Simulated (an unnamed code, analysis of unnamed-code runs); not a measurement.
## BP (F-43m): the host for defect calculations

Before any defect goes in: BP (F-43m) at rest, and how it screens a charge.

Main program and level: unnamed code; plane-wave PAW DFT, PBE; relaxation of the host's cell and atoms, in the first sound run; inputs show where later runs differ.

## Step 1: The starting structure

It takes space group F-43m (No. 216, cubic). The conventional cell has a = 4.520 Å, b = 4.520 Å, c = 4.520 Å, α = 90.00°, β = 90.00°, γ = 90.00°. Nearest to B lie 4 P at 1.96 Å. Nearest to P lie 4 B at 1.96 Å. Farther neighbours are not listed.

## Step 2: Host cell relaxation

Lattice and positions are set free, within the symmetry that the program keeps.

cell/input.yaml reads:

```yaml
crystal:
  lattice:
    - [0.0, 2.2600946, 2.2600946]
    - [2.2600946, 0.0, 2.2600946]
    - [2.2600946, 2.2600946, 0.0]
  atoms:
    - { symbol: B, position: [0.0, 0.0, 0.0] }
    - { symbol: P, position: [0.25, 0.25, 0.25] }
basis:
  ecutwfc: 420
  xc_grid: 2
hamiltonian:
  xc: pbe
kpoints:
  mp_grid: { grid: [11, 11, 11] }
scf:
  occupations: { method: fixed }
  max_iter: 100
relax:
  f_tol: 0.005
  max_steps: 60
  cell: {}
output:
  forces: true
  stress: true
checkpoint:
  write: "../cell.run"
  compress: false
  write_wavefunctions: false
  write_every: 100000
```

The run is started by

```
$ dft run input.yaml --threads 4 --pin off --max-ram 7536MiB --backend cpu --events-out ev --progress --plain --runs-dir out
```

Numbers of over 12 decimals in the logs are rounded to 6 here.

Log:

```text
[... repeated set-up lines and file paths are left out, and long positions are rounded to six places ...]
Engine: dft, aarch64-unknown-linux-gnu
Pseudopotentials: kind: paw
Pseudopotential: B, paw, valence charge 3, recommended cutoff 420 eV (normal), B.paw
Pseudopotential: P, paw, valence charge 5, recommended cutoff 420 eV (normal), P.paw
Functional definition: PBE
  parameter kappa = 0.804
  parameter beta = 0.066725
  exchange = pbe_x(kappa = kappa, mu = beta*pi^2/3)
  correlation = pbe_c(beta = beta)
Crystal: 2 atoms, lattice volume = 23.089 Å³
Basis set: ecut = 420 eV, 459 PW (Γ), exchange–correlation on 48×48×48 points (8 copies of the dense FFT grid, shifted against one another)
Bands: 8, of which v1, the nominal top of the filled ones, is band 4 counted from 1 (3 counted from 0)
Symmetry: 24 space group operations
Space group: F-43m (ITA 216), of the structure as read, at distance tolerance 2.8e-5 Å
k-points: 56 of 1331 (time reversal used)
Non-local potential: B, projectors of the file, l = 0: 2, l = 1: 2, l = 2: 1
Non-local potential: P, projectors of the file, l = 0: 2, l = 1: 2, l = 2: 2
PAW form: soft (Blöchl's): semilocal exchange-correlation on the pseudo side does not see the compensation charge
PAW one-centre angular grid: B, 110 points (default); XC on 64 Gauss nodes
PAW one-centre angular grid: P, 110 points (default); XC on 64 Gauss nodes
Initial density: superposition of atomic densities (neutral atoms: chi_scale 0, normalization atom), corrected by the library's trained network
Initial wavefunctions: pseudopotential atomic-orbital guess
Functional: x = pbe(κ = 0.804, μ = 0.219515), c = pbe(β = 0.066725)
SCF iter   1: F=—  HF=-912.442927 eV  |F-HF|=—  |Δ(HF+E_count)|=         —  Δρ=1.59e-3  dr2=5.07e-4  ethr=1.77e-3  ⟨swp⟩=5.2  Hψ=3294  notcnv=0  defer=105
preconditioner: auto → none  [insulator: Δε(μ)=1.250 eV  Ē_g=12.886 eV  n_scr=0 (ndim 8)  ℏωp=21.9 eV  f_vac=0.000  ε∞_Penn≈3.9]
SCF iter   2: F=—  HF=-912.443025 eV  |F-HF|=—  |Δ(HF+E_count)|=   9.78e-5  Δρ=8.88e-4  dr2=1.75e-4  ethr=6.33e-6  ⟨swp⟩=2.3  Hψ=1223  notcnv=0  defer=108
SCF iter   3: F=—  HF=-912.442993 eV  |F-HF|=—  |Δ(HF+E_count)|=   3.23e-5  Δρ=4.22e-4  dr2=1.96e-5  ethr=2.19e-6  ⟨swp⟩=2.0  Hψ=637  notcnv=0  defer=106
SCF iter   4: F=—  HF=-912.443015 eV  |F-HF|=—  |Δ(HF+E_count)|=   2.18e-5  Δρ=1.33e-4  dr2=5.09e-6  ethr=2.44e-7  ⟨swp⟩=2.0  Hψ=676  notcnv=0  defer=99
SCF iter   5: F=—  HF=-912.443013 eV  |F-HF|=—  |Δ(HF+E_count)|=   1.32e-6  Δρ=3.24e-5  dr2=3.07e-7  ethr=6.37e-8  ⟨swp⟩=2.0  Hψ=637  notcnv=0  defer=99
SCF iter   6: F=-912.443013 eV  HF=-912.443013 eV  |F-HF|=1.74e-8  |Δ(HF+E_count)|=   7.95e-8  Δρ=8.97e-6  dr2=2.39e-8  ethr=1.25e-9  ⟨swp⟩=4.0  Hψ=1344  notcnv=0
SCF 1 converged in 6 iterations: F = -912.443013 eV  dr2 = 2.39e-8
  greatest PAW one-centre occupation: 0.775 electrons in one spin orbital (limit 2), on the P atom at site 1 (counted from 0), in its partial waves of l = 0
relax step   1: F+E_penalty+E_count = -912.44301322 eV  Δ(F+E_penalty+E_count) = +0.000e0 eV  max|allowed force component| = 3.516e-16 eV/Å  Δτ_max = 0.0000 Å  P = +3.136 GPa  Ω = 23.089 Å³  (6 SCF iters, dr2 threshold 1.00e-7 eV, accepted)
[... the SCF cycles and remarks between the steps are left out from here to the last step ...]
relax step   2: F+E_penalty+E_count = -912.44613282 eV  Δ(F+E_penalty+E_count) = -3.120e-3 eV  max|allowed force component| = 1.018e-16 eV/Å  Δτ_max = 0.0000 Å  P = +1.393 GPa  Ω = 23.325 Å³  energy of the carried Pulay correction = -1.958e-4 eV  (4 SCF iters, dr2 threshold 2.00e-7 eV, accepted)
relax step   3: F+E_penalty+E_count = -912.44682594 eV  Δ(F+E_penalty+E_count) = -6.931e-4 eV  max|allowed force component| = 1.110e-16 eV/Å  Δτ_max = 0.0000 Å  P = +0.037 GPa  Ω = 23.516 Å³  energy of the carried Pulay correction = -3.538e-4 eV  (4 SCF iters, dr2 threshold 2.00e-7 eV, accepted)
relax step   4: F+E_penalty+E_count = -912.44720386 eV  Δ(F+E_penalty+E_count) = -3.779e-4 eV  max|allowed force component| = 7.401e-17 eV/Å  Δτ_max = 0.0000 Å  P = +0.058 GPa  Ω = 23.516 Å³  stress off target by 5.82e-2 GPa  SCF on the basis re-selected at this cell (its energy is not comparable with the rows above)  (5 SCF iters)
relax step   5: F+E_penalty+E_count = -912.44719870 eV  Δ(F+E_penalty+E_count) = +5.158e-6 eV  max|allowed force component| = 4.626e-17 eV/Å  Δτ_max = 0.0000 Å  P = +0.001 GPa  Ω = 23.524 Å³  energy of the carried Pulay correction = -6.689e-6 eV  (3 SCF iters, dr2 threshold 8.48e-9 eV, accepted)
iter 1 solved again at ethr=1.36e-6 eV; its pass at ethr=3.10e-3 eV (dr2=1.09e-4 eV) is discarded
SCF iter   1: F=—  HF=-912.447198 eV  |F-HF|=—  |Δ(HF+E_count)|=         —  Δρ=4.90e-6  dr2=6.44e-9  ethr=1.36e-6  ⟨swp⟩=2.4  Hψ=4515  notcnv=0  defer=107
eigensolver tolerance schedule: the retry pair's looser diagonalisation over-reported the residual by 16908.85 of it (diagonalisation noise at an unbounded share of the residual, at the tolerance the schedule requests for it); [...]
SCF iter   2: F=—  HF=-912.447199 eV  |F-HF|=—  |Δ(HF+E_count)|=   4.09e-7  Δρ=2.98e-6  dr2=2.18e-9  ethr=8.05e-11  ⟨swp⟩=3.0  Hψ=861  notcnv=0  defer=96
SCF iter   3: F=—  HF=-912.447199 eV  |F-HF|=—  |Δ(HF+E_count)|=  6.87e-11  Δρ=1.03e-6  dr2=2.51e-10  ethr=2.73e-11  ⟨swp⟩=2.2  Hψ=673  notcnv=0  defer=96
SCF iter   4: F=—  HF=-912.447199 eV  |F-HF|=—  |Δ(HF+E_count)|=  6.90e-11  Δρ=3.46e-7  dr2=2.76e-11  ethr=3.14e-12  ⟨swp⟩=2.1  Hψ=674  notcnv=0  defer=96
SCF iter   5: F=-912.447199 eV  HF=-912.447199 eV  |F-HF|=0.00e0  |Δ(HF+E_count)|=  7.84e-12  Δρ=5.91e-8  dr2=1.03e-12  ethr=1.00e-12  ⟨swp⟩=5.6  Hψ=1610  notcnv=0
SCF 6 converged in 5 iterations: F = -912.447199 eV  dr2 = 1.03e-12
relax step   6: F+E_penalty+E_count = -912.44719870 eV  Δ(F+E_penalty+E_count) = -8.301e-10 eV  max|allowed force component| = 6.476e-17 eV/Å  Δτ_max = 0.0000 Å  P = +0.001 GPa  Ω = 23.524 Å³  stress off target by 1.09e-3 GPa  SCF on the basis re-selected at this cell (its energy is not comparable with the rows above)  (5 SCF iters)
basis re-selected at this cell: Δ(F+E_penalty+E_count) = -8.301e-10 eV, ΔP = -0.000 GPa vs the last step (what re-selecting the basis moved, of the pressure what is left beyond the Pulay correction that the steps carried, after the strain that the cell walked [...]
SCF converged after 5 iterations
Free energy (F): -912.447199 eV
Harris-Foulkes:  -912.447199 eV  (|F-HF|=0.00e0)
Internal energy: -912.447199 eV  (E = F + TS)
E sigma→0 (E₀):  -912.447199 eV
Fermi energy:    9.170630 eV
--- Per-component energies (eV) ---
  E_band       = 21.645096
  E_kinetic    = 121.353590
  E_local      = -68.394094  (includes V_loc(G=0)·N_el)
  E_nonlocal   = 44.982588
  E_hartree    = 17.138408
  E_xc         = -94.743761
  E_vxc        = -100.381241  (∫ρ·V_xc dr)
  E_paw        = -647.945487  (= ΣΔE_a)
  E_vpaw       = -10.192569  (= ΣTr[D̂ρ^β])
  E_aug_tail   = 0.000000  (compensation charges beyond the density's cutoff)
  E_ewald      = -284.838443
  E_smearing   = -0.000000  (= −TS)
  E_closure    = -0.000000  (closes the sum)
  Σ components = -912.447199   (vs F -912.447199, Δ=0.00e0)
--- Forces (eV/Å), atoms counted from 1 ---
  atom   1  B      0.00000000    -0.00000000    -0.00000000
  atom   2  P     -0.00000000    -0.00000000    -0.00000000
  max |Σ_I F_I| component: 1.57e-16 eV/Å
--- Stress (GPa, compression-positive) ---
        0.001086      -0.000000       0.000000
        0.000000       0.001086       0.000000
        0.000000       0.000000       0.001086
  P = ⅓ Tr σ = 0.0011 GPa (0.011 kbar)
--- Relaxed structure (4 steps of the walk, 4 accepted, 2 SCFs on fresh bases) ---
  F+E_penalty+E_count = -912.44719870 eV   max|allowed force component| = 6.476e-17 eV/Å   (the final SCF, on the basis selected at the relaxed cell)
  cell:  # Å, volume = 23.5243 Å³
    - [0, 2.274202, 2.274202]
    - [2.274202, 0, 2.274202]
    - [2.274202, 2.274202, 0]
  atoms:
    - { symbol: B, position: [0, 0, 0] }
    - { symbol: P, position: [0.25, 0.25, 0.25] }
```

Wall time 2 s (4 threads of Arm Neoverse V2, shared host); peak memory 0.29 GiB.

Relaxation path:

```tsv
step	energy less that of the first step (eV)	largest force component (eV/Å)	pressure (GPa)	volume (Å³)
1	0.0000	0.0000	3.14	23.09
2	-0.0031	0.0000	1.39	23.32
3	-0.0038	0.0000	0.04	23.52
4	-0.0042	0.0000	0.06	23.52
5	-0.0042	0.0000	0.00	23.52
6*	-0.0042	0.0000	0.00	23.52
```

Relaxation steps marked * repeat the geometry before them on a plane-wave basis chosen anew for their cell, so energy and pressure can jump there. The log counts 2 steps on a newly chosen plane-wave basis, not all of them marked here; energy and pressure can jump at such steps.

Forces are held to the 24 operations that the run works with; a distortion that breaks them can't arise in this run.

```tsv
conventional cell, symmetrised	before	after	change
a (Å)	4.520	4.548	+0.6 %
b (Å)	4.520	4.548	+0.6 %
c (Å)	4.520	4.548	+0.6 %
volume (Å³/atom)	11.54	11.76	+1.9 %
```

The relaxed structure:

```
B P
1.0
     0.00000    2.27420    2.27420
     2.27420    0.00000    2.27420
     2.27420    2.27420    0.00000
B P
1 1
Direct
  0.00000 0.00000 0.00000
  0.25000 0.25000 0.25000
```

Numbers from this step:

* pressure: 0.001086 GPa

The relaxation ends with a pressure of 0.00 GPa.

## Step 3: Dielectric tensors of the host

The response to a uniform electric field gives the electronic dielectric tensor.

This step: plane-wave PAW DFPT, PBE; dielectric tensors, Born charges and zone-centre modes of the host (unnamed code).

eps/input.yaml reads:

```yaml
crystal:
  lattice:
    - [0.0, 2.2742023451, 2.2742023451]
    - [2.2742023451, 0.0, 2.2742023451]
    - [2.2742023451, 2.2742023451, 0.0]
  atoms:
    - { symbol: B, position: [0.0, 0.0, 0.0] }
    - { symbol: P, position: [0.25, 0.25, 0.25] }
basis:
  ecutwfc: 420
hamiltonian:
  xc: pbe
kpoints:
  mp_grid: { grid: [9, 9, 9] }
scf:
  occupations: { method: fixed }
  max_iter: 100
phonons:
  method: dfpt
  dielectric: true
  rigid_motions: translations
```

Log:

```text
[...]
Crystal: 2 atoms, lattice volume = 23.524 Å³
Basis set: ecut = 420 eV, 459 PW (Γ), exchange–correlation on 48×48×48 points (8 copies of the dense FFT grid, shifted against one another)
Bands: 8, of which v1, the nominal top of the filled ones, is band 4 counted from 1 (3 counted from 0)
Symmetry: 24 space group operations
k-points: 125 of 729 (irreducible under 4 space group operations, time reversal used)
[...]
SCF iter   1: F=—  HF=-912.446463 eV  |F-HF|=—  |Δ(HF+E_count)|=         —  Δρ=1.55e-3  dr2=5.19e-4  ethr=1.77e-3  ⟨swp⟩=5.1  Hψ=7354  notcnv=0  defer=236
[...]
SCF iter   8: F=-912.446514 eV  HF=-912.446514 eV  |F-HF|=1.14e-12  |Δ(HF+E_count)|=  3.46e-10  Δρ=8.59e-8  dr2=2.09e-12  ethr=1.25e-12  ⟨swp⟩=9.1  Hψ=7565  notcnv=0
SCF 1 converged in 8 iterations: F = -912.446514 eV  dr2 = 2.09e-12
[...]
NSCF: frozen V_eff on 6 k-points
DFPT response loops at Γ: preconditioner auto → none (the input reference at scf.mixing.eps_inf says where Resta's filter doesn't serve); β = 0.50; Broyden in place of MSR1
── the response to a field inside a basis, on 10×10×10 k-points: an SCF that follows is theirs, and a resumed run solves both again ──
Bands: 5, of which v1, the nominal top of the filled ones, is band 4 counted from 1 (3 counted from 0)
k-points: 110 of 1000 (irreducible under 6 space group operations, time reversal used)
[...]
Eigensolver: Dense (110 Hₖ)
SCF iter   1: F=—  HF=-912.447622 eV  |F-HF|=—  |Δ(HF+E_count)|=         —  Δρ=1.44e-4  dr2=7.19e-7  ethr=1.00e-1
[...]
SCF iter   3: F=-912.447625 eV  HF=-912.447625 eV  |F-HF|=1.50e-8  |Δ(HF+E_count)|=   6.93e-7  Δρ=8.08e-6  dr2=2.00e-8  ethr=2.43e-9
SCF 1 converged in 3 iterations: F = -912.447625 eV  dr2 = 2.00e-8
[...]
WARN: field response: ε∞ stands inside a basis, on 10×10×10 points; [...]
SCF converged after 8 iterations
Free energy (F): -912.446514 eV
[...]
Internal energy: -912.446514 eV  (E = F + TS)
E sigma→0 (E₀):  -912.446514 eV
Fermi energy:    9.170994 eV
[...]
--- Band table (eV; the first three rows and the last of 125) ---
[...]
[... further k-points left out ...]
--- Phonons (Γ-DFPT): 2 representative perturbations + reference, on 125 of 729 k-points (Σ response iterations 6) ---
  k mesh reduced under 4 symmetry operations, with k and −k counted as one. Each operation leaves every solved perturbation unchanged. A smaller set is not considered because the run solves the response to a homogeneous field
  ASR residual: 2.955e-5 → 0.000e0 eV/Å²; symmetrization residual: 8.457e-8 eV/Å²
  ASR residual per site (eV/Å²): 1.82e-5 2.95e-5
  Γ frequencies (cm⁻¹): 0.00 0.00 0.00 799.67 799.67 799.67
  ε∞ (high-frequency dielectric tensor):
        9.157619     0.000000    -0.000000
        0.000000     9.157619     0.000000
       -0.000000     0.000000     9.157619
  ε⁰ (static dielectric tensor: ions relaxed, cell fixed):
        9.256336     0.000000    -0.000000
        0.000000     9.256336     0.000000
       -0.000000     0.000000     9.256336
  ε⁰ − ε∞ (ionic part):
        0.098716     0.000000    -0.000000
        0.000000     0.098716    -0.000000
       -0.000000    -0.000000     0.098716
  softest optical mode at Γ: 799.67 cm⁻¹; the repairs (sum rule, projections) moved no ω² at Γ by more than (0.69 cm⁻¹)²
  Born effective charges Z* (e; rows j = field, columns β = displacement):
    site 0:
        -0.49177   -0.00000   -0.00000
        -0.00000   -0.49177    0.00000
         0.00000   -0.00000   -0.49177
    site 1:
         0.49177    0.00000    0.00000
         0.00000    0.49177   -0.00000
        -0.00000    0.00000    0.49177
  Z* charge neutrality: 5.637e-5 e pre-enforcement
  solved inside a basis spanned on kpoints, on 10×10×10 k-points, its susceptibility summed on 14×14×14: ε∞ is read to err by 2.7e-2, Z* by 5.4e-3 e (field_mesh: kpoints solves on kpoints); Z* is corrected for what the basis lacks
  optical modes at Γ without the LO–TO term, one row a degenerate level:
      ω (cm⁻¹)  modes    IR ((D/Å)²/amu)
        799.67      3             2.0888
  optical modes at Γ + LO–TO along q̂ = [1.0000, 0.0000, 0.0000]:
      ω (cm⁻¹)  modes    IR ((D/Å)²/amu)
        799.67      2             1.3925
        803.97      1             0.6963
  optical modes at Γ + LO–TO along q̂ = [0.0000, 1.0000, 0.0000]:
      ω (cm⁻¹)  modes    IR ((D/Å)²/amu)
        799.67      2             1.3925
        803.97      1             0.6963
  optical modes at Γ + LO–TO along q̂ = [0.0000, 0.0000, 1.0000]:
      ω (cm⁻¹)  modes    IR ((D/Å)²/amu)
        799.67      2             1.3925
        803.97      1             0.6963
```

The job ended after 5.6 s (4 threads; peak memory 0.41 GiB).

In the SCF lines HF is the Harris–Foulkes energy and dr2 the Hartree energy of the density residual, in eV; the loop may stop once dr2 is under the threshold and the program's other checks hold. Hψ counts applications of the Hamiltonian.

Electronic dielectric tensor:

```
9.16 0.00 0.00
0.00 9.16 0.00
0.00 0.00 9.16
```

Static dielectric tensor:

```
9.26 0.00 0.00
0.00 9.26 0.00
0.00 0.00 9.26
```

The electronic dielectric tensor is isotropic, 9.16. The static dielectric tensor is isotropic, 9.26.

[end of part 1 of 2]

[Logs are printed without paths, hosts, clocks, repeated set-up lines and the standing remarks that a program may print on its own settings, such as how far it seeks lower states.]

[Hosts, paths, dates, database ids (printed as entryN), source tags and the programs' standing remarks are cut or masked in the printed files.]

[Runs of the host that timed out are not shown.]

[For some hosts the program warned that the k-mesh of the response run may be too coarse for force constants and the static dielectric constant; such warnings are not always shown.]
